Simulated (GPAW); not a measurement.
# Magnetic state of GdPd3 from several starts, part 2 of 2

Wanted: the moments of GdPd3 and the energy of each order that was tried.

GPAW 26.7.0; PBE with U = 6 eV on Gd f; plane waves with GPAW's PAW setups, scalar-relativistic.

So far, largest spin moment in the augmentation sphere (μB): step 2 (start 1: ferro +) 6.94; step 3 (order 2, typed as antiferro q=(0,1/2,1/2) +-) 6.95.

The database entry behind the starting cell differs from later determinations by our own check (about 0.3 % short), so it need not match the best structure at ambient conditions.

**4. Run 3 (antiferro q=(0,0,1/2) +-)**

Another pattern of signs weighs the neighbour shells otherwise.

This order needs a doubled cell of 8 atoms. Its mesh is chosen so that both cells sample the same points.

The input, order3.py:

```python
import json
import numpy as np
from ase import Atoms
from ase.parallel import paropen, parprint
from gpaw import GPAW

atoms = Atoms(['Gd', 'Gd', 'Pd', 'Pd', 'Pd', 'Pd', 'Pd', 'Pd'],
    cell=[[4.08, 0.0, 0.0],
         [0.0, 4.08, 0.0],
         [0.0, 0.0, 8.16]],
    scaled_positions=[[0.0, 0.0, 0.0],
         [0.0, 0.0, 0.5],
         [0.0, 0.5, 0.25],
         [0.0, 0.5, 0.75],
         [0.5, 0.0, 0.25],
         [0.5, 0.0, 0.75],
         [0.5, 0.5, 0.0],
         [0.5, 0.5, 0.5]],
    pbc=True,
    magmoms=[7.0, -7.0, 0.0, 0.0, 0.0, 0.0, 0.0, 0.0])
atoms.calc = GPAW(mode={'name': 'pw', 'ecut': 700},
    xc='PBE',
    kpts={'size': (8, 8, 4), 'gamma': True},
    occupations={'name': 'fermi-dirac', 'width': 0.05},
    convergence={'density': 1e-05, 'energy': 1e-05},
    maxiter=200,
    setups={'Gd': ':f,6.0'},
    symmetry={'tolerance': 1e-4},
    txt='order3.txt')
e = atoms.get_potential_energy(force_consistent=True)
res = {'free_energy': e, 'energy_sigma0': atoms.get_potential_energy(), 'fermi_energy': atoms.calc.get_fermi_level()}
res['moments'] = atoms.get_magnetic_moments().tolist()
res['total'] = atoms.get_magnetic_moment()
parprint('site moments (muB):', np.round(res['moments'], 3))
parprint(f"total moment: {res['total']:.3f} muB")
parprint(f'free energy: {e:.6f} eV')
atoms.calc.write('order3.gpw')
with paropen('results.json', 'w') as f:
    json.dump(res, f)
```

Command:

```bash
OMP_NUM_THREADS=1 mpirun -n 4 gpaw python order3.py > order3.log
```

What it wrote:

```text
site moments (muB): [ 6.949 -6.949 -0.    -0.    -0.    -0.    -0.013  0.013]
total moment: -0.000 muB
free energy: -56.965317 eV

--- order3.txt ---
Input parameters:
  mode=PW(ecut=700),
  convergence={'density': 1e-05, 'energy': 1e-05},
  kpts=MonkhorstPack(size=(8, 8, 4), gamma=True),
  maxiter=200,
  occupations=Occupations(name='fermi-dirac', width=0.05),
  setups={'Gd': ':f,6.0'},
[...]
|         57 |         9.004 |     1.000 |         9.004 |     1.000 |
[...]
|         67 |        12.727 |     0.000 |        12.727 |     0.000 |
|         68 |        13.340 |     0.000 |        13.340 |     0.000 |
|         69 |        14.033 |     0.000 |        14.033 |     0.000 |
|        ... |               |           |               |           |
|         83 |        16.968 |     0.000 |        16.968 |     0.000 |

No gap
No difference between direct/indirect transitions

[key lines of the parts left out:]
Free energy:     -56.965317
Converged in 18 steps
dipole moment: (-69.740211, -69.740211, -69.740235)  # |e|*Ang
Fermi level: 10.369
```

Run time: 5.5 min. Hardware: 4 MPI ranks of Intel Xeon Platinum 8259CL at 2.50GHz (Skylake/Cascade Lake), shared host; peak memory 1.9 GiB.

Spin moment in the augmentation sphere by atom:

```tsv
atom	spin moment in the augmentation sphere (μB)
Gd1	6.95
Gd2	-6.95
Pd3	0.00
Pd4	0.00
Pd5	0.00
Pd6	0.00
Pd7	-0.01
Pd8	0.01
```

Numbers from this step:

* magnetization: 0 μB
* final state: antiferromagnetic

It lies 2.91 meV a seeded atom under the first start, and its largest moment is 6.95 μB against 6.94 μB.

**5. Start 4: antiferro q=(1/2,1/2,1/2) +-**

Another pattern of signs weighs the neighbour shells otherwise.

The cell is doubled to 8 atoms to hold this order. Its mesh is chosen so that both cells sample the same points.

The input, order4.py:

```python
import json
import numpy as np
from ase import Atoms
from ase.parallel import paropen, parprint
from gpaw import GPAW

atoms = Atoms(['Gd', 'Gd', 'Pd', 'Pd', 'Pd', 'Pd', 'Pd', 'Pd'],
    cell=[[8.16, 0.0, 0.0],
         [4.08, 4.08, 0.0],
         [4.08, 0.0, 4.08]],
    scaled_positions=[[0.0, 0.0, 0.0],
         [0.5, 0.0, 0.0],
         [0.5, 0.5, 0.5],
         [0.0, 0.5, 0.5],
         [0.0, 0.0, 0.5],
         [0.5, 0.0, 0.5],
         [0.0, 0.5, 0.0],
         [0.5, 0.5, 0.0]],
    pbc=True,
    magmoms=[7.0, -7.0, 0.0, 0.0, 0.0, 0.0, 0.0, 0.0])
atoms.calc = GPAW(mode={'name': 'pw', 'ecut': 700},
    xc='PBE',
    kpts={'size': (4, 8, 8), 'gamma': True},
    occupations={'name': 'fermi-dirac', 'width': 0.05},
    convergence={'density': 1e-05, 'energy': 1e-05},
    maxiter=200,
    setups={'Gd': ':f,6.0'},
    symmetry={'tolerance': 1e-4},
    txt='order4.txt')
e = atoms.get_potential_energy(force_consistent=True)
res = {'free_energy': e, 'energy_sigma0': atoms.get_potential_energy(), 'fermi_energy': atoms.calc.get_fermi_level()}
res['moments'] = atoms.get_magnetic_moments().tolist()
res['total'] = atoms.get_magnetic_moment()
parprint('site moments (muB):', np.round(res['moments'], 3))
parprint(f"total moment: {res['total']:.3f} muB")
parprint(f'free energy: {e:.6f} eV')
atoms.calc.write('order4.gpw')
with paropen('results.json', 'w') as f:
    json.dump(res, f)
```

Command:

```bash
OMP_NUM_THREADS=1 mpirun -n 4 gpaw python order4.py > order4.log
```

What it wrote:

```text
UserWarning: Initial realspace grid (50,36,36) inconsistent with symmetries.
UserWarning: Initial realspace grid (50,36,36) inconsistent with symmetries.
UserWarning: Initial realspace grid (50,36,36) inconsistent with symmetries.
UserWarning: Initial realspace grid (50,36,36) inconsistent with symmetries.
UserWarning: Using symmetrized grid: (50,50,50).

UserWarning: Using symmetrized grid: (50,50,50).

[...]
|         56 |         9.419 |     1.000 |         9.419 |     1.000 |
[...]
|         66 |        12.714 |     0.000 |        12.714 |     0.000 |
|         67 |        12.714 |     0.000 |        12.714 |     0.000 |
|         68 |        13.186 |     0.000 |        13.186 |     0.000 |
|        ... |               |           |               |           |
|         83 |        16.674 |     0.000 |        16.674 |     0.000 |

No gap
No difference between direct/indirect transitions

[key lines of the parts left out:]
Free energy:     -56.964533
Converged in 18 steps
dipole moment: (-257.487240, -69.739946, -69.739946)  # |e|*Ang
Fermi level: 10.373
```

It took 13 min on 4 MPI ranks; peak memory 3.2 GiB.

This step gave:

| Property | Result |
| --- | --- |
| magnetization | 0 μB |
| final state | antiferromagnetic |
| largest moment | 6.947 μB |

It lies 2.52 meV a seeded atom under the first start, and its largest moment is 6.95 μB against 6.94 μB.

**6. Run 5 (no spin polarisation)**

A run without seeds gives the energy of the state without moments.

The input, nospin.py:

```python
import json
import numpy as np
from ase import Atoms
from ase.parallel import paropen, parprint
from gpaw import GPAW

atoms = Atoms(['Gd', 'Pd', 'Pd', 'Pd'],
    cell=[[4.08, 0.0, 0.0],
         [0.0, 4.08, 0.0],
         [0.0, 0.0, 4.08]],
    scaled_positions=[[0.0, 0.0, 0.0],
         [0.0, 0.5, 0.5],
         [0.5, 0.0, 0.5],
         [0.5, 0.5, 0.0]],
    pbc=True)
atoms.calc = GPAW(mode={'name': 'pw', 'ecut': 700},
    xc='PBE',
    kpts={'size': (8, 8, 8), 'gamma': True},
    occupations={'name': 'fermi-dirac', 'width': 0.05},
    convergence={'density': 1e-05, 'energy': 1e-05},
    maxiter=200,
    setups={'Gd': ':f,6.0'},
    symmetry={'tolerance': 1e-4},
    txt='nospin.txt')
e = atoms.get_potential_energy(force_consistent=True)
res = {'free_energy': e, 'energy_sigma0': atoms.get_potential_energy(), 'fermi_energy': atoms.calc.get_fermi_level()}
parprint(f'free energy: {e:.6f} eV')
atoms.calc.write('nospin.gpw')
with paropen('results.json', 'w') as f:
    json.dump(res, f)
```

Command:

```bash
OMP_NUM_THREADS=1 mpirun -n 4 gpaw python nospin.py > nospin.log
```

What it wrote:

```text
free energy: -15.627479 eV

--- nospin.txt ---
Input parameters:
  mode=PW(ecut=700),
  convergence={'density': 1e-05, 'energy': 1e-05},
  kpts=MonkhorstPack(size=(8, 8, 8), gamma=True),
  maxiter=200,
  occupations=Occupations(name='fermi-dirac', width=0.05),
  setups={'Gd': ':f,6.0'},
  symmetry=Symmetry(tolerance=0.0001),
  xc=XC(name='PBE')

Diagonalizing LCAO Hamiltonian
Converting LCAO to pw mode
    .---------.
[...]
|          0 |       -39.507 |     2.000 |
|        ... |               |           |
|         27 |         9.294 |     2.000 |
|         28 |         9.777 |     2.000 |
|         29 |        10.250 |     1.993 |
|         30 |        10.250 |     1.993 |
[...]
|         40 |        14.334 |     0.000 |
|         41 |        16.957 |     0.000 |
|         42 |        16.957 |     0.000 |
|         43 |        16.957 |     0.000 |

No gap
No difference between direct/indirect transitions

[key lines of the parts left out:]
Free energy:     -15.627479
Converged in 20 steps
dipole moment: (-34.889088, -34.889088, -34.889088)  # |e|*Ang
Fermi level: 10.534
```

It took 42 s on 4 MPI ranks; peak memory 0.97 GiB; 2.8 min of CPU time.

Read from the output:

| Item | Value |
| --- | --- |
| final state | non-magnetic (no spin polarisation) |

It lies 12852 meV a seeded atom over the first start.

**7. The states side by side**

These are free energies at a smearing of 0.05 eV, so its entropy term is in the differences. They are divided by the number of seeded atoms, so that cells of unlike size compare. Wavevectors q in the names are fractions of the reciprocal vectors of the first run's cell.

Orders:

```tsv
start	final state	typed order kept	energy over the lowest (meV a seeded atom)	largest site moment (μB)	net moment (μB a primitive cell)	mesh matched	CPU time (s)
ferro +	ferromagnetic	yes	3.828	6.944	7.025	yes	247.6
antiferro q=(0,1/2,1/2) +-	antiferromagnetic	yes	0	6.95	0	yes	2966
antiferro q=(0,0,1/2) +-	antiferromagnetic	yes	0.9163	6.949	0	yes	1324
antiferro q=(1/2,1/2,1/2) +-	antiferromagnetic	yes	1.308	6.947	0	yes	3108
no spin polarisation	non-magnetic	-	12856	0	0	yes	166.4
```

**8. Results**

* lowest state found: antiferromagnetic (typed antiferro q=(0,1/2,1/2) +-)
* largest site moment: 6.95 μB
* next state: antiferromagnetic, 0.916 meV a seeded atom higher
* run without spin seeds, over the lowest: 12856 meV a seeded atom

**Reading.** The lowest state found is antiferromagnetic, reached from the start antiferro q=(0,1/2,1/2) +-, with moments up to 6.95 μB. The two lowest states lie so close that the mesh, the functional or spin–orbit coupling could swap them. Under a U a spinless open shell is left with part-filled orbitals, which the U penalises, so its energy is no clean measure of what the moments gain. This is the lowest of 5 finished starts, no proof of the ground state. The f shell is half filled, so the spin-only picture is fair.

[Logs and program files are shortened in this print: banners, set-up blocks, solver, clock and traceback lines can be left out without a mark of their own.]

[Logs are printed without paths, hosts, clocks, repeated set-up lines and the standing remarks that a program may print on its own settings, such as how far it seeks lower states.]

[Hosts, paths, dates, database ids (printed as entryN), source tags and the programs' standing remarks are cut or masked in the printed files.]

[Where a cell is said to come from a database of computed structures, the database is the Materials Project.]
